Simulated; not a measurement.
## MgIn2O4 (Fd-3m): the dielectric response by several routes

How strongly does MgIn2O4 (Fd-3m) screen? Routes: perturbation theory, a sum over states and the RPA step of G0W0.

Main program and level: unnamed code; linear response on LDA, plane waves, PAW.

**1. The starting structure**

It takes space group Fd-3m (No. 227, cubic). Conventional cell: a = 9.060 Å, b = 9.060 Å, c = 9.060 Å, α = 90.00°, β = 90.00°, γ = 90.00°. Mg has 4 O at 2.05 Å nearest. Nearest to In lie 6 O at 2.21 Å. Nearest to O lie 1 Mg at 2.05 Å and 3 In at 2.21 Å. Farther neighbours and most contacts between anions are not listed.

The cell and positions are those that the Materials Project relaxed with its own functionals (PBE, PBE+U or r2SCAN), kept fixed. The default PAW set here is soft_2. Its files were made with PBE.

**2. Response to a homogeneous field**

The response to a uniform field gives ε∞, a yardstick for the screening that GW builds on its mesh.

This step: dielectric response by perturbation theory, LDA, plane waves, PAW.

input.yaml

```yaml
crystal:
  lattice:
    - [0.0, 4.529841, 4.529841]
    - [4.529841, 0.0, 4.529841]
    - [4.529841, 4.529841, 0.0]
  atoms:
    - { symbol: Mg, position: [0.75, 0.75, 0.75] }
    - { symbol: Mg, position: [0.5, 0.5, 0.5] }
    - { symbol: In, position: [0.625, 0.125, 0.125] }
    - { symbol: In, position: [0.125, 0.125, 0.125] }
    - { symbol: In, position: [0.125, 0.625, 0.125] }
    - { symbol: In, position: [0.125, 0.125, 0.625] }
    - { symbol: O, position: [0.369122, 0.369122, 0.369122] }
    - { symbol: O, position: [0.357366, 0.880878, 0.880878] }
    - { symbol: O, position: [0.880878, 0.880878, 0.357366] }
    - { symbol: O, position: [0.880878, 0.357366, 0.880878] }
    - { symbol: O, position: [0.369122, 0.369122, 0.892634] }
    - { symbol: O, position: [0.369122, 0.892634, 0.369122] }
    - { symbol: O, position: [0.880878, 0.880878, 0.880878] }
    - { symbol: O, position: [0.892634, 0.369122, 0.369122] }
kpoints:
  mp_grid: { grid: [4, 4, 4] }
hamiltonian:
  xc: lda
scf:
  occupations: { method: fixed }
dielectric: {}
```

On the command line:

```
$ dft run input.yaml --threads 3 --pin off --max-ram 92160MiB --backend cuda --events-out ev --progress --plain --runs-dir out --devices 1 --max-vram 13GiB
```

Numbers of over 12 decimals in the logs are rounded to 6 here.

Log:

```text
GPUs: using 1 of 1 available (devices: 1).
Engine: dft, x86_64-unknown-linux-gnu
Pseudopotentials: kind: paw
Pseudopotential: Mg, paw, valence charge 10, recommended cutoff 420 eV (normal), Mg.paw
Pseudopotential: In, paw, valence charge 13, recommended cutoff 420 eV (normal), In.paw
Pseudopotential: O, paw, valence charge 6, recommended cutoff 420 eV (normal), O.paw
Functional definition: SPW92
  exchange = slater_x
  correlation = pw_c
device memory: the entry about to start is reckoned to put 4.4 GiB on a device that reports 32.4 GiB free (of which the cap on the GPU budget leaves the run 13.0 GiB)
GPU FFT provider: cuFFT
GPU libraries: cuBLAS 13.8.2, cuFFT 12.4.0, cuSOLVER 12.3.4
Crystal: 14 atoms, lattice volume = 185.900 Å³
Basis set: ecut = 420 eV, 3695 PW (Γ), exchange–correlation on 96×96×96 points (8 copies of the dense FFT grid, shifted against one another)
Bands: 74, of which v1, the nominal top of the filled ones, is band 60 counted from 1 (59 counted from 0)
Symmetry: 48 space group operations
k-points: 13 of 64 (irreducible under 8 space group operations, time reversal used)
Non-local potential: Mg, projectors of the file, l = 0: 3, l = 1: 2, l = 2: 1
Non-local potential: In, projectors of the file, l = 0: 2, l = 1: 2, l = 2: 2, l = 3: 2
Non-local potential: O, projectors of the file, l = 0: 2, l = 1: 2, l = 2: 1
PAW form: soft (Blöchl's): semilocal exchange-correlation on the pseudo side does not see the compensation charge
PAW frozen core: Mg, regenerated for the run's functional, and the local potential with it (the file was generated under x = pbe(κ = 0.804, μ = 0.219515), c = pbe(β = 0.066725))
PAW frozen core: In, regenerated for the run's functional, and the local potential with it (the file was generated under x = pbe(κ = 0.804, μ = 0.219515), c = pbe(β = 0.066725))
PAW frozen core: O, regenerated for the run's functional, and the local potential with it (the file was generated under x = pbe(κ = 0.804, μ = 0.219515), c = pbe(β = 0.066725))
PAW one-centre angular grid: Mg, 110 points (default); XC on 64 Gauss nodes
PAW one-centre angular grid: In, 590 points (default); XC on 64 Gauss nodes
PAW one-centre angular grid: O, 110 points (default); XC on 64 Gauss nodes
Initial density: superposition of atomic densities (neutral atoms: chi_scale 0, normalization atom), corrected by the library's trained network
Initial wavefunctions: pseudopotential atomic-orbital guess
GPU buffer pool allocated for 110592 grid points (all kernels)
GPU transforms: local potential and band sums: pruned to the plane-wave sphere, on 45×45×45
Functional: x = slater, c = lda
SCF iter   1: F=—  HF=-30080.822967 eV  |F-HF|=—  |Δ(HF+E_count)|=         —  Δρ=1.92e-2  dr2=6.03e-1  ethr=1.77e-3  ⟨swp⟩=5.0  Hψ=3212  notcnv=0  defer=152
preconditioner: auto → Resta (q_TF=auto, 2.536 Å⁻¹)  ε∞=4.2  [insulator: Δε(μ)=1.501 eV  Ē_g=15.499 eV  n_scr=58 (ndim 8)  ℏωp=27.8 eV  f_vac=0.054  ε∞_Penn≈4.2]
SCF iter   2: F=—  HF=-30080.656292 eV  |F-HF|=—  |Δ(HF+E_count)|=   1.67e-1  Δρ=5.33e-3  dr2=2.07e-2  ethr=5.03e-4  ⟨swp⟩=2.0  Hψ=1410  notcnv=0  defer=154
SCF iter   3: F=—  HF=-30080.648719 eV  |F-HF|=—  |Δ(HF+E_count)|=   7.57e-3  Δρ=2.05e-3  dr2=5.02e-3  ethr=1.72e-5  ⟨swp⟩=2.0  Hψ=1500  notcnv=0  defer=154
SCF iter   4: F=—  HF=-30080.647434 eV  |F-HF|=—  |Δ(HF+E_count)|=   1.28e-3  Δρ=9.05e-4  dr2=1.00e-3  ethr=4.18e-6  ⟨swp⟩=1.8  Hψ=882  notcnv=0  defer=141
SCF iter   5: F=—  HF=-30080.647222 eV  |F-HF|=—  |Δ(HF+E_count)|=   2.13e-4  Δρ=1.69e-4  dr2=3.88e-5  ethr=8.35e-7  ⟨swp⟩=2.9  Hψ=1756  notcnv=0  defer=97
SCF iter   6: F=—  HF=-30080.646720 eV  |F-HF|=—  |Δ(HF+E_count)|=   5.02e-4  Δρ=2.25e-5  dr2=9.97e-7  ethr=3.23e-8  ⟨swp⟩=2.2  Hψ=1627  notcnv=0  defer=97
SCF iter   7: F=—  HF=-30080.647181 eV  |F-HF|=—  |Δ(HF+E_count)|=   4.61e-4  Δρ=1.99e-6  dr2=7.66e-9  ethr=8.31e-10  ⟨swp⟩=3.0  Hψ=1665  notcnv=0  defer=97
SCF iter   8: F=—  HF=-30080.647181 eV  |F-HF|=—  |Δ(HF+E_count)|=   1.10e-9  Δρ=5.49e-7  dr2=5.16e-10  ethr=6.39e-12  ⟨swp⟩=2.0  Hψ=1645  notcnv=0  defer=97
SCF iter   9: F=-30080.647181 eV  HF=-30080.647181 eV  |F-HF|=1.09e-11  |Δ(HF+E_count)|=  4.00e-11  Δρ=1.73e-7  dr2=5.04e-11  ethr=1.00e-12  ⟨swp⟩=10.6  Hψ=4215  notcnv=0
SCF 1 converged in 9 iterations: F = -30080.647181 eV  dr2 = 5.04e-11
  greatest PAW one-centre occupation: 1.000 electrons in one spin orbital (limit 2), on the Mg atom at site 1 (counted from 0), in its partial waves of l = 1
the response reads at least the filled bands of the reference SCF and the lowest empty band at each k-point, and that SCF's band table does not vouch for those bands. The notice of the band table in this run's record says why
device memory: the entry about to start is reckoned to put 1.3 GiB on a device that reports 29.3 GiB free (of which the cap on the GPU budget leaves the run 12.9 GiB)
NSCF: frozen V_eff on 1 k-points
device memory: the entry about to start is reckoned to put 0.1 GiB (of the 0.2 GiB reckoned in all, the device holds 0.1 GiB already) on a device that reports 29.3 GiB free (of which the cap on the GPU budget leaves the run 12.9 GiB)
device memory: the entry about to start is reckoned to put 2.5 GiB (of the 2.6 GiB reckoned in all, the device holds 0.1 GiB already) on a device that reports 29.3 GiB free (of which the cap on the GPU budget leaves the run 12.9 GiB)
DFPT response loops at Γ: preconditioner auto → Resta (q_TF=auto, 2.536 Å⁻¹)  ε∞=6.0 (no band partly filled); β = 1.00, the filter's whole step (`scf.mixing.beta` (0.50) is not read by the response loops at its default; to damp them type it under 1.00, their step now; it binds the ground state too); Broyden in place of MSR1
── the response to a field inside a basis, on 4×4×4 k-points: an SCF that follows is theirs, and a resumed run solves both again ──
device memory: the entry about to start is reckoned to put 0.5 GiB on a device that reports 38.2 GiB free (of which the cap on the GPU budget leaves the run 12.9 GiB)
GPU FFT provider: cuFFT
GPU libraries: cuBLAS 13.8.2, cuFFT 12.4.0, cuSOLVER 12.3.4
Bands: 61, of which v1, the nominal top of the filled ones, is band 60 counted from 1 (59 counted from 0)
k-points: 10 of 64 (irreducible under 12 space group operations)
Initial density: handed on by an earlier stage of this run
Initial wavefunctions: pseudopotential atomic-orbital guess (no wavefunctions were taken with the density)
GPU buffer pool allocated for 110592 grid points (all kernels)
GPU transforms: band sums: pruned to the plane-wave sphere, on 45×45×45
Eigensolver: Dense (10 Hₖ)
SCF iter   1: F=—  HF=-30079.363408 eV  |F-HF|=—  |Δ(HF+E_count)|=         —  Δρ=7.88e-4  dr2=4.45e-4  ethr=1.00e-1
preconditioner: auto → Resta (q_TF=auto, 2.536 Å⁻¹)  ε∞=6.6  [insulator: Δε(μ)=2.038 eV  Ē_g=11.774 eV  n_scr=58 (ndim 8)  ℏωp=27.8 eV  f_vac=0.049  ε∞_Penn≈6.6]
SCF iter   2: F=—  HF=-30079.363394 eV  |F-HF|=—  |Δ(HF+E_count)|=   1.43e-5  Δρ=4.15e-4  dr2=1.78e-4  ethr=3.71e-7
SCF iter   3: F=—  HF=-30079.363392 eV  |F-HF|=—  |Δ(HF+E_count)|=   2.28e-6  Δρ=1.43e-4  dr2=2.42e-5  ethr=1.48e-7
SCF iter   4: F=—  HF=-30079.363387 eV  |F-HF|=—  |Δ(HF+E_count)|=   4.36e-6  Δρ=3.88e-5  dr2=3.32e-6  ethr=2.02e-8
SCF iter   5: F=—  HF=-30079.363387 eV  |F-HF|=—  |Δ(HF+E_count)|=   2.42e-7  Δρ=1.17e-5  dr2=3.32e-7  ethr=2.77e-9
SCF iter   6: F=-30079.363387 eV  HF=-30079.363387 eV  |F-HF|=2.35e-9  |Δ(HF+E_count)|=   7.25e-8  Δρ=2.03e-6  dr2=1.29e-8  ethr=2.77e-10
SCF 1 converged in 6 iterations: F = -30079.363387 eV  dr2 = 1.29e-8
  greatest PAW one-centre occupation: 1.000 electrons in one spin orbital (limit 2), on the Mg atom at site 0 (counted from 0), in its partial waves of l = 1
device memory: the entry about to start is reckoned to put 0.1 GiB (of the 0.1 GiB reckoned in all, the device holds 0.1 GiB already) on a device that reports 36.1 GiB free (of which the cap on the GPU budget leaves the run 12.9 GiB)
device memory: the entry about to start is reckoned to put 2.9 GiB on a device that reports 36.0 GiB free (of which the cap on the GPU budget leaves the run 12.7 GiB)
DFPT response loops at Γ: preconditioner auto → Resta (q_TF=auto, 2.536 Å⁻¹)  ε∞=5.4 (no band partly filled); β = 1.00, the filter's whole step (`scf.mixing.beta` (0.50) is not read by the response loops at its default; to damp them type it under 1.00, their step now; it binds the ground state too); Broyden in place of MSR1
SCF converged after 9 iterations
Free energy (F): -30080.647181 eV
Harris-Foulkes:  -30080.647181 eV  (|F-HF|=1.09e-11)
Internal energy: -30080.647181 eV  (E = F + TS)
E sigma→0 (E₀):  -30080.647181 eV
Fermi energy:    6.729493 eV
--- Per-component energies (eV) ---
  E_band       = -781.098532
  E_kinetic    = 2522.843034
  E_local      = -10170.178904  (includes V_loc(G=0)·N_el)
  E_nonlocal   = 2086.672399
  E_hartree    = 3797.142745
  E_xc         = -1484.232591
  E_vxc        = -1217.069800  (∫ρ·V_xc dr)
  E_paw        = -17802.592842  (= ΣΔE_a)
  E_vpaw       = -1597.670719  (= ΣTr[D̂ρ^β])
  E_aug_tail   = 0.019655  (compensation charges beyond the density's cutoff)
  E_ewald      = -9032.535153
  E_core_change = 2.214476  (= ΣΔE_core)
  E_smearing   = -0.000000  (= −TS)
  E_closure    = 0.000000  (closes the sum)
  Σ components = -30080.647181   (vs F -30080.647181, Δ=0.00e0)
--- Band table (eV; the first three rows and the last of 13) ---
  k-point 0: bands = [... 56 lower, 6.6649, 6.7295, 6.7295, 6.7295, 8.4236, 11.9119, 11.9119, 11.9119, ... 10 higher]
  k-point 1: bands = [... 56 lower, 6.3196, 6.6013, 6.6798, 6.6798, 9.4333, 12.0938, 12.3333, 12.3333, ... 10 higher]
  k-point 2: bands = [... 56 lower, 6.1793, 6.4487, 6.6660, 6.6660, 10.7136, 11.3727, 12.8318, 12.8318, ... 10 higher]
  k-point 12: bands = [... 56 lower, 6.0682, 6.0682, 6.4885, 6.4885, 11.6375, 11.6375, 12.6101, 12.6101, ... 10 higher]
--- Dielectric response (ions clamped): 3 representative field directions + reference, inside a basis on a mesh of 64 k-points (Σ response iterations 18) ---
  ε∞ (high-frequency dielectric tensor):
        4.175471     0.000000    -0.000000
        0.000000     4.175471     0.000000
       -0.000000     0.000000     4.175471
  Born effective charges Z* (e; rows j = field, columns β = displacement):
    site 0:
         2.22086    0.00000    0.00000
         0.00000    2.22086   -0.00000
        -0.00000    0.00000    2.22086
    site 1:
         2.22086    0.00000    0.00000
         0.00000    2.22086   -0.00000
        -0.00000    0.00000    2.22086
    site 2:
         2.97336   -0.43562   -0.43562
        -0.43562    2.97336    0.43562
        -0.43562    0.43562    2.97336
    site 3:
         2.97336    0.43562    0.43562
         0.43562    2.97336    0.43562
         0.43562    0.43562    2.97336
    site 4:
         2.97336   -0.43562    0.43562
        -0.43562    2.97336   -0.43562
         0.43562   -0.43562    2.97336
    site 5:
         2.97336    0.43562   -0.43562
         0.43562    2.97336   -0.43562
        -0.43562   -0.43562    2.97336
    site 6:
        -2.04190   -0.02999   -0.02999
        -0.02999   -2.04190   -0.02999
        -0.02999   -0.02999   -2.04190
    site 7:
        -2.04190    0.02999    0.02999
         0.02999   -2.04190   -0.02999
         0.02999   -0.02999   -2.04190
    site 8:
        -2.04190   -0.02999    0.02999
        -0.02999   -2.04190    0.02999
         0.02999    0.02999   -2.04190
    site 9:
        -2.04190    0.02999   -0.02999
         0.02999   -2.04190    0.02999
        -0.02999    0.02999   -2.04190
    site 10:
        -2.04190   -0.02999    0.02999
        -0.02999   -2.04190    0.02999
         0.02999    0.02999   -2.04190
    site 11:
        -2.04190    0.02999   -0.02999
         0.02999   -2.04190    0.02999
        -0.02999    0.02999   -2.04190
    site 12:
        -2.04190   -0.02999   -0.02999
        -0.02999   -2.04190   -0.02999
        -0.02999   -0.02999   -2.04190
    site 13:
        -2.04190    0.02999    0.02999
         0.02999   -2.04190   -0.02999
         0.02999   -0.02999   -2.04190
  Z* charge neutrality: 3.376e-2 e pre-enforcement
  solved inside a basis spanned on kpoints, on 4×4×4 k-points, its susceptibility summed on 8×8×8: ε∞ is read to err by 3.4e-2, Z* by 2.1e-2 e (field_mesh: kpoints solves on kpoints); Z* is corrected for what the basis lacks
```

Run time: 44 s. Hardware: 1 × NVIDIA H100 80GB HBM3 (shared by 6 runs) with 3 threads of AMD EPYC 7R13 (Zen 3), shared host; peak memory 1.9 GiB; 61 s of CPU time.

In the SCF lines HF is the Harris–Foulkes energy and dr2 the Hartree energy of the density residual, in eV; the loop may stop once dr2 is under the threshold and the program's other checks hold. Hψ counts applications of the Hamiltonian.

Numbers from this step:

| Item | Value |
| --- | --- |
| stated error of ε∞ | 0.034 |

One over ε∞ averages 0.24, near the quarter of exact exchange in PBE0.

High-frequency dielectric tensor:

```
4.18 0.00 0.00
0.00 4.18 0.00
0.00 0.00 4.18
```

Born effective charge (e), principal values of the symmetric part by kind of site:

```
atom  atoms with these values    low  middle   high   mean
 Mg1                        2   2.22    2.22   2.22   2.22
 In3                        4   2.54    2.54   3.84   2.97
  O7                        8  -2.10   -2.01  -2.01  -2.04
```

In full for In3:

```
 2.97 -0.44 -0.44
-0.44  2.97  0.44
-0.44  0.44  2.97
```

**3. Independent-particle spectrum**

The independent-particle spectrum shows where the oscillator strength lies, before excitons and local fields.

This step: independent-particle optics on LDA, plane waves, PAW.

input.yaml: that of step 2 with these lines changed.

```diff
@@ -26,2 +26,4 @@
   occupations: { method: fixed }
-dielectric: {}
+  n_extra_bands: 127
+output:
+  optics: { e_range: [0, 25], de: 0.1, sigma: 0.2 }
```

Log:

```text
[...]
GPUs: using 1 of 1 available (devices: 1).
[...]
GPU FFT provider: cuFFT
GPU libraries: cuBLAS 13.8.2, cuFFT 12.4.0, cuSOLVER 12.3.4
Crystal: 14 atoms, lattice volume = 185.900 Å³
Basis set: ecut = 420 eV, 3695 PW (Γ)
Bands: 187, of which v1, the nominal top of the filled ones, is band 60 counted from 1 (59 counted from 0)
Symmetry: 48 space group operations
[...]
k-points: 8 of 64
[...]
GPU buffer pool allocated for 91125 grid points (all kernels)
[...]
SCF iter   1: F=—  HF=-30080.823069 eV  |F-HF|=—  |Δ(HF+E_count)|=         —  Δρ=1.92e-2  dr2=6.06e-1  ethr=1.77e-3  ⟨swp⟩=4.6  Hψ=5285  notcnv=0  defer=977
[...]
SCF iter   9: F=-30080.647178 eV  HF=-30080.647178 eV  |F-HF|=1.09e-11  |Δ(HF+E_count)|=  9.46e-11  Δρ=1.90e-8  dr2=6.63e-13  ethr=1.00e-12  ⟨swp⟩=13.4  Hψ=11600  notcnv=0
SCF 1 converged in 9 iterations: F = -30080.647178 eV  dr2 = 6.63e-13
[...]
Optics k sum: 0 of 8 k-points
Optics k sum: 1 of 8 k-points
[...]
Optics k sum: 8 of 8 k-points
[...]
SCF converged after 9 iterations
Free energy (F): -30080.647178 eV
[...]
Internal energy: -30080.647178 eV  (E = F + TS)
E sigma→0 (E₀):  -30080.647178 eV
Fermi energy:    6.729491 eV
[...]
--- Band table (eV; the first three rows and the last of 8) ---
  k-point 0: bands = [... 56 lower, 6.6649, 6.7295, 6.7295, 6.7295, 8.4236, 11.9119, 11.9119, 11.9119, ... 123 higher]
  k-point 1: bands = [... 56 lower, 6.3196, 6.6013, 6.6798, 6.6798, 9.4333, 12.0938, 12.3333, 12.3333, ... 123 higher]
  k-point 2: bands = [... 56 lower, 6.1793, 6.4487, 6.6660, 6.6660, 10.7136, 11.3727, 12.8318, 12.8318, ... 123 higher]
  k-point 7: bands = [... 56 lower, 6.0682, 6.0682, 6.4885, 6.4885, 11.6375, 11.6375, 12.6101, 12.6101, ... 123 higher]
```

Wall time 26 s (1 × NVIDIA H100 80GB HBM3 (shared by 6 runs) with 3 threads); peak memory 1.9 GiB.

This step gave:

- ε∞ without local fields (xx, yy, zz): 4.465, 4.465, 4.465
- electrons in the f-sum (xx, yy, zz): 80.82, 80.82, 80.82
- bands in the explicit sum (the static value is completed to all bands): 187

The sum gives ε∞ = 4.47 without local fields.

The ε₂, xx=yy=zz has structure finer than the step of the table below, so its rows give means over 1 eV, whole bins alone (the curve runs from 0 to 25 eV). Peaks (eV: height): 6.9: 5.30, 9.2: 4.21, 11.1: 2.93, 12.8: 4.32.

Independent particles, no local fields, Gaussian width 0.2 eV. Table of ε₂, xx=yy=zz by photon energy; means over each step:

photon energy (eV), ε₂, xx=yy=zz and a bar:
```
        1       0.00 
        2       0.11 #
        3       1.30 ########
        4       1.89 ############
        5       2.31 ##############
        6       2.70 #################
        7       4.81 ##############################
        8       3.76 #######################
        9       3.46 ######################
       10       2.50 ################
       11       2.58 ################
       12       2.26 ##############
       13       3.95 #########################
       14       2.52 ################
       15       1.47 #########
       16       0.78 #####
       17       0.78 #####
       18       0.80 #####
       19       0.78 #####
       20       0.59 ####
       21       0.62 ####
       22       0.82 #####
       23       0.60 ####
       24       0.52 ###
```

Independent particles, no local fields, Gaussian width 0.2 eV. Loss function, xx=yy=zz against photon energy; read off at these points:

```
photon energy (eV)  loss function, xx=yy=zz
              1.50                   6.9e-6
              2.00                  0.00104
              2.50                   0.0194
              3.00                   0.0453
              3.50                   0.0589
              4.00                   0.0685
              4.50                   0.0786
              5.00                   0.0964
              5.50                   0.0844
              6.00                   0.0874
              6.50                   0.0960
              7.00                    0.131
              7.50                    0.188
              8.00                    0.214
              8.50                    0.277
              9.00                    0.191
              9.50                    0.305
             10.00                    0.321
             10.50                    0.334
             11.00                    0.264
             11.50                    0.351
             11.70                    0.379
             12.00                    0.314
             12.50                    0.192
             13.00                    0.250
             13.50                    0.263
             14.00                    0.383
             14.50                    0.467
             15.00                    0.626
             15.50                    0.717
             16.00                     1.29
             16.20                     1.63
             16.50                     1.26
             17.00                     1.04
             17.50                    0.928
             18.00                     1.04
             18.20                     1.11
             18.50                    0.888
             19.00                    0.966
             19.50                     1.08
             20.00                    0.928
             20.50                    0.728
             21.00                    0.715
             21.50                    0.618
             22.00                    0.619
             22.50                    0.928
             23.00                    0.970
             23.20                    0.997
             23.50                    0.810
             24.00                    0.549
             24.50                    0.641
             25.00                    0.750
```

(Continued in part 2 of 2.)

[Paths, hosts, dates, memory and timing lines, banners, echoed tables and standing remarks are left out of the program output.]

[Logs are printed without paths, hosts, clocks, repeated set-up lines and the standing remarks that a program may print on its own settings, such as how far it seeks lower states.]

[Runs of the session that timed out or met a known fault of the program may be left out.]

[Cells called generated may have been cut or substituted from an entry of the Crystallography Open Database or the Materials Project.]

[Hosts, paths, dates, database ids (printed as entryN), source tags and the programs' standing remarks are cut or masked in the printed files.]
